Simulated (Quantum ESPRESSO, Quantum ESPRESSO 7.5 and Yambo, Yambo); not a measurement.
## AlAs (F-43m): one start, several treatments of the self-energy

How much does the gap of AlAs (F-43m) depend on the approximation to the self-energy?

Calculated with Quantum ESPRESSO 7.5 and Yambo 5.3.0; PBE and many-body steps on it, plane waves.

**What was measured.**

- Gap 3.018 eV: lowest direct gap at Gamma; earlier measurement quoted from literature, technique not stated; 300 K; bulk crystal (pure AlAs, literature value used as model input) (quoted in “Simultaneous Measurement of Mid-Infrared Refractive Indices in Thin-Film Heterostructures: Methodology and Results for GaAs/AlGaAs”, 2023, arxiv:2301.08293).

## (1) Set-up

Symmetry: F-43m, No. 216, cubic system. Conventional cell: a = 5.661 Å, b = 5.661 Å, c = 5.661 Å, α = 90.00°, β = 90.00°, γ = 90.00°. Al has 4 As at 2.45 Å nearest. Nearest to As lie 4 Al at 2.45 Å. Farther neighbours are not listed.

As a file:

```cif
data_structure
_symmetry_space_group_name_H-M 'F-43m'
_symmetry_Int_Tables_number 216
_cell_length_a 5.6608
_cell_length_b 5.6608
_cell_length_c 5.6608
_cell_angle_alpha 90.000
_cell_angle_beta 90.000
_cell_angle_gamma 90.000
_cell_volume 181.40
loop_
_atom_site_label
_atom_site_type_symbol
_atom_site_symmetry_multiplicity
_atom_site_Wyckoff_symbol
_atom_site_fract_x
_atom_site_fract_y
_atom_site_fract_z
_atom_site_occupancy
Al1 Al 4 a 0.00000 0.00000 0.00000 1
As1 As 4 d 0.25000 0.25000 0.75000 1
```

The cell and positions come from the Crystallography Open Database and are kept as given unless a step says otherwise.

## (2) Empty states on the mesh, 4×4×4 mesh, 300 bands

This step: Quantum ESPRESSO 7.5; DFT, PBE, plane waves, norm-conserving pseudopotentials.

The sums over transitions need many empty states on a uniform mesh; this step solves for them.

The input, pw.in:

```
&control
  calculation = 'nscf'
  prefix = 'x'
  outdir = 'o'
  pseudo_dir = 'pseudo'
/
&system
  ibrav = 0
  nat = 2
  ntyp = 2
  ecutwfc = 76.0
  nbnd = 300
  force_symmorphic = .true.
/
&electrons
  conv_thr = 1e-9
  electron_maxstep = 80
  diago_full_acc = .true.
  diago_thr_init = 5e-6
/
ATOMIC_SPECIES
  Al 26.982 Al.upf
  As 74.922 As.upf
CELL_PARAMETERS angstrom
  0.0000000000 2.8304000000 2.8304000000
  2.8304000000 0.0000000000 2.8304000000
  2.8304000000 2.8304000000 -0.0000000000
ATOMIC_POSITIONS crystal
  Al 0.0000000000 0.0000000000 0.0000000000
  As 0.2500000000 0.2500000000 0.2500000000
K_POINTS automatic
  4 4 4 0 0 0
```

Started as:

```console
$ OMP_NUM_THREADS=1 mpirun -n 4 pw.x -nk 4 -in pw.in > pw.out
```

The log of the run:

```text
Program PWSCF v.7.5 starts

     This program is part of the open-source Quantum ESPRESSO suite
     for quantum simulation of materials; please cite
         "P. Giannozzi et al., J. Phys.:Condens. Matter 21 395502 (2009);
         "P. Giannozzi et al., J. Phys.:Condens. Matter 29 465901 (2017);
         "P. Giannozzi et al., J. Chem. Phys. 152 154105 (2020);
     in publications or presentations arising from this work. More details at

     Atomic positions and unit cell read from directory:
     o/x.save/

     Message from routine setup:
[...]
69.8436  69.8436  71.2470  72.2975  73.3165  73.3165  74.9535  74.9535
     [... 26 further rows ...]
   194.5043 194.5043 194.6918 195.4889 196.0899 196.0934 196.0934 196.1021
   196.7523 196.7523 197.3911 197.4236

          k = 0.3536 0.0000 0.0000 (  3479 PWs)   bands (ev):

     [... further k-points ...]

     highest occupied, lowest unoccupied level (ev):     6.5055    7.9419

     XML data file, pseudopotentials, collected wavefunctions

=------------------------------------------------------------------------------=
   JOB DONE.
=------------------------------------------------------------------------------=
```

It took 28 s on 4 MPI ranks of Arm Neoverse V1, shared host; peak memory 0.58 GiB.

This step gave:

```
gap                                                           : 1.436 eV
k of the valence top                                          : 0, 0, 0
k of the conduction bottom                                    : 0, -0.5, -0.5
least direct gap                                              : 2.045 eV
k points computed                                             : 8
lowest point of the top converged band, above the valence top : 187.2229 eV
```

On this mesh the gap is 1.436 eV.

The density comes from a self-consistent run that is not shown.

## (3) Conversion and set-up

This step: Yambo 5.3.0; conversion and set-up on PBE, plane waves, norm-conserving pseudopotentials.

The states are converted to the many-body program's format and the q mesh is built.

Started as:

```console
$ (cd o/x.save; p2y > p2y.log; mv SAVE ../..); yambo > setup.log
```

The log of the run:

```text
 Yambo, version 5.3.0

 [02] CORE Variables Setup
 =========================

  [02.01] Unit cells
  ==================

  Cell kind             :  FCC
  Atoms in the cell     :  Al  As
  number of Al atoms    :  1
  number of As atoms    :  1

  List of atomic masses
  Mass of Al    :  26.98200
  Mass of As    :  74.92200

  List of atomic coordinates    : [cc]
  Al1       :  0.000000  0.000000  0.000000  order 1
  As1       :  2.674340  2.674340  2.674340  order 2

  Alat factors          :  5.348681  5.348681  5.348681 [a.u.]
  Direct lattice volume :  306.0343 [a.u.]
[...]
==========================================

 IBZ Q-points                                      :   8
 BZ  Q-points                                      :   64

 K/Q-points units:
 rlu = crystal or reduced units; cc = cartesian coordinates; iku = interal k-units

 Q [1]          [rlu]:  0.000000  0.000000  0.000000
 Q [2]          [rlu]:  0.81056E-17  0.81056E-17  0.25000
 Q [3]          [rlu]: -0.16211E-16 -0.16211E-16 -0.50000
[...]
Q [7]          [rlu]:  0.19445E-16 -0.50000     -0.50000
 Q [8]          [rlu]:  0.250000 -0.500000 -0.250000

  [03.01] X indexes
  =================

   [03.01.01] Sigma indexes
   ========================

 [06] Game Over & Game summary
```

## (4) G0W0, Godby-Needs plasmon pole

G0W0 replaces the xc potential by the self-energy, built once from these orbitals. Only a window of levels is corrected, while the sums run over the empty bands that the input names.

This step: G0W0 on PBE, plane waves, norm-conserving pseudopotentials.

The input, gw2.in:

```
HF_and_locXC
gw0
dyson
ppa
em1d
rim_cut
RandQpts= 1000000
RandGvec= 1 RL
EXXRLvcs= 76 Ry
VXCRLvcs= 304 Ry
Chimod= "HARTREE"
% BndsRnXp
 1 | 127 |
%
NGsBlkXp= 10.5 Ry
% LongDrXp
 1 | 1 | 1 |
%
% GbndRnge
 1 | 127 |
%
DysSolver= "n"
ExtendOut
PPAPntXp= 27.21138 eV
% QPkrange
 1 | 1 | 8 | 11 |
 7 | 7 | 8 | 11 |
%
```

Started as:

```console
$ OMP_NUM_THREADS=1 mpirun -n 4 yambo -F gw2.in -J gw2 -C gw2 > gw2.log
```

The log of the run:

```text
 Yambo, version 5.3.0

 [02] CORE Variables Setup
 =========================

  [... cell, symmetries and grids as in the set-up ...]

  [02.05] Energies & Occupations
  ==============================

  [X] === General ===
  [X] Electronic Temperature                        :  0.000000  0.000000 [eV K]
  [X] Bosonic    Temperature                        :  0.000000  0.000000 [eV K]
  [X] Finite Temperature mode                       : no
  [X] El. density                                   :  0.39692E+24 [cm-3]
  [X] Fermi Level                                   :  6.505537 [eV]

  [X] === Gaps and Widths ===
  [X] Conduction Band Min                           :  1.436385 [eV]
  [X] Valence Band Max                              :  0.000000 [eV]
  [X] Filled Bands                                  :   9
  [X] Empty Bands                                   :   10  300
  [X] Direct Gap                                    :  2.044983 [eV]
  [X] Direct Gap localized at k                     :  1
  [X] Indirect Gap                                  :  1.436385 [eV]
  [X] Indirect Gap between kpts                     :   1   7
  [X] Last valence band width                       :  2.822646 [eV]
  [X] 1st conduction band width                     :  2.893489 [eV]

 [03] Transferred momenta grid and indexing
 ==========================================

 IBZ Q-points                                      :   8
 BZ  Q-points                                      :   64

 K/Q-points units:
 rlu = crystal or reduced units; cc = cartesian coordinates; iku = interal k-units

 Q [1]          [rlu]:  0.000000  0.000000  0.000000
 Q [2]          [rlu]:  0.81056E-17  0.81056E-17  0.25000
 Q [3]          [rlu]: -0.16211E-16 -0.16211E-16 -0.50000
 Q [4]          [rlu]: -0.97223E-17  0.25000      0.25000
 Q [5]          [rlu]:  0.15221E-16  0.25000      0.50000
 Q [6]          [rlu]: -0.71722E-16  0.25000     -0.25000
 Q [7]          [rlu]:  0.19445E-16 -0.50000     -0.50000
 Q [8]          [rlu]:  0.250000 -0.500000 -0.250000

 [04] Coloumb potential Random Integration (RIM)
 ===============================================

  [04.01] RIM initialization
  ==========================

  * Diagonal components only detected *

  8 x (sBL volume)        :  0.101316 [a.u.]
  sBZ random points       :  1000000
  Points outside the sBZ  :   7968281
  RL volume               :  0.810531 [a.u.]
  Integrated volume       :  0.813757 [a.u.]

  [04.02] RIM integrals
  =====================

  Gamma point sphere radius             :  0.084562 [a.u.]
  Points outside the sphere             :   800476
  [Int_sBZ(q=0) 1/q^2]*(Vol_sBZ)^(-1/3) =:  7.776341
                                 should be <:  7.795600

  Summary of Coulomb integrals for non-metallic bands |Q|[au] RIM/Bare

  Q [1] 0.100000E-4 0.997530 * Q [2] 0.254334 1.068862
  Q [4] 0.293679 1.067204 * Q [6] 0.415325 1.029264
  Q [5] 0.487012 1.022872 * Q [3] 0.508667 1.020326
  Q [7] 0.587358 1.017560 * Q [8] 0.656687 1.014592

 [WARNING] [Xp] User bands 1-127 break level degeneracy

 [05] Dipoles
 ============

  [05.01] Setup: observables and procedures
  =========================================

 [06] Dynamic Dielectric Matrix (PPA)
 ====================================

 [WR./gw2//ndb.pp]---------------------------------------------------------------
  Brillouin Zone Q/K grids (IBZ/BZ)                :    8   64    8   64
  RL vectors                                       :   4279 [WF]
  Coulomb cutoff potential                         : none
  Electronic Temperature                           :  0.000000 [K]
  Bosonic    Temperature                           :  0.000000 [K]
  PPA    diel. fun.  energies                      : Perdew, Burke & Ernzerhof(X)+Perdew, Burke & Ernzerhof(C)
  wavefunctions                                    : Perdew, Burke & Ernzerhof(X)+Perdew, Burke & Ernzerhof(C)
  Global Gauge                                     : length
  X matrix size                                    :  181
  X band range                                     :    1  127
  X e/h energy range                               : -1.000000 -1.000000 [eV]
  X Time ordering                                  : R
  X Hxc Kernel                                     : HARTREE
  X Drude frequency                                :  0.000000  0.000000
  X poles                                          :  100.0000 [o/o]
  RL vectors in the sum                            :   4279
  [r,Vnl] included                                 : yes
  Field direction                                  :  0.577350E-5  0.577350E-5  0.577350E-5
  BZ energy Double Grid                            : no
  BZ energy DbGd points                            : 0
  BZ Q point size factor                           : -1.000000
  X Optical Averaged directions                    : none

 [07] Local Exchange-Correlation + Non-Local Fock
 ================================================

 [VXC] Plane waves :  27317
 [EXS] Plane waves :   3527

 QP @ state[ 1 ] K range:  1  1
 QP @ state[ 1 ] b range:   8  11
 QP @ state[ 2 ] K range:   7   7
 QP @ state[ 2 ] b range:   8  11

 [xc] Functional : Perdew, Burke & Ernzerhof(X)+Perdew, Burke & Ernzerhof(C)
 [xc] LIBXC used to calculate xc functional
  PP Number of Atomic Species                      :  2
  NLCC RL compoments                               :  27317
  PP Number of Atomic Species                      :  2
  NLCC RL compoments                               :  27317

 [xc] E_xc :  -11.78303 [Ha]
      E_xc :  -23.56606 [Ry]

  Local XC kind (lXC) : Perdew, Burke & Ernzerhof(X)+Perdew, Burke & Ernzerhof(C)
  Non-Local XC kind (nlXC) : Hartree-Fock

  Corrections @ K [1] :  [eV]
 <8|nlXC|8> = -15.18115  0.56578E-17 <8|lXC|8> = -12.47958 -0.18882E-15
 <9|nlXC|9> = -15.18119  0.85597E-17 <9|lXC|9> = -12.47958 -0.18882E-15
 <10|nlXC|10> = -7.646070  0.62677E-17 <10|lXC|10> = -11.50547  0.11801E-16
 <11|nlXC|11> = -4.905971 -0.46906E-17 <11|lXC|11> = -9.416382  0.94408E-16

  Corrections @ K [7] :  [eV]
 <8|nlXC|8> = -14.54787  0.12815E-16 <8|lXC|8> = -11.21427  0.47204E-16
 <9|nlXC|9> = -14.54786 -0.44628E-18 <9|lXC|9> = -11.21427 -0.23602E-16
 <10|nlXC|10> = -4.643998 -0.94592E-18 <10|lXC|10> = -8.298672  0.17702E-16
 <11|nlXC|11> = -5.133939 -0.87347E-18 <11|lXC|11> = -8.962423 -0.70806E-16

 [08] Dyson equation: Newton solver
 ==================================

  [08.01] G0W0 (W PPA)
  ====================

  [  GW  ] Bands range     :    1  127
  [GW/PPA] G damping       :  0.100000 [eV]

  QP @ state[ 1 ] K range:  1  1
  QP @ state[ 1 ] b range:   8  11
  QP @ state[ 2 ] K range:   7   7
  QP @ state[ 2 ] b range:   8  11

   Sc/G bands                                       :    1  127
   Sc/G damping                                     :  0.100000 ev
   Sc bands terminator                              : no
   Sx RL components                                 :   3527

   QP @ state[ 1 ] K range                          :  1  1
   QP @ state[ 1 ] b range                          :   8  11
   QP @ state[ 2 ] K range                          :   7   7
   QP @ state[ 2 ] b range                          :   8  11
   GF energies kind                                 : Perdew, Burke & Ernzerhof(X)+Perdew, Burke & Ernzerhof(C)
   GF WF`s kind                                     : Perdew, Burke & Ernzerhof(X)+Perdew, Burke & Ernzerhof(C)
   Xs energies kind                                 : Perdew, Burke & Ernzerhof(X)+Perdew, Burke & Ernzerhof(C)
   Xs WF`s kind                                     : Perdew, Burke & Ernzerhof(X)+Perdew, Burke & Ernzerhof(C)

 [11] Game Over & Game summary
```

Numbers from this step:

```yaml
g0w0_gap_on_the_points_computed: 2.502 eV
starting_gap_on_the_mesh: 1.436 eV
k_of_the_valence_top: 0, 0, 0
k_of_the_conduction_bottom: 0, -0.5, -0.5
least_direct_g0w0_gap_on_the_computed_points: 3.130 eV
z_at_the_valence_top: 0.7880
z_at_the_conduction_bottom: 0.8050
```

The gap on the mesh goes from 1.44 eV to 2.50 eV, a correction of +1.07 eV.

(Part 1 of 2 ends here.)

[Paths, hosts, dates, memory and timing lines, banners, echoed tables and standing remarks are left out of the program output.]

[Logs are printed without paths, hosts, clocks, repeated set-up lines and the standing remarks that a program may print on its own settings, such as how far it seeks lower states.]

[Runs of the session that timed out or met a known fault of the program may be left out.]

[Hosts, paths, dates, database ids (printed as entryN), source tags and the programs' standing remarks are cut or masked in the printed files.]
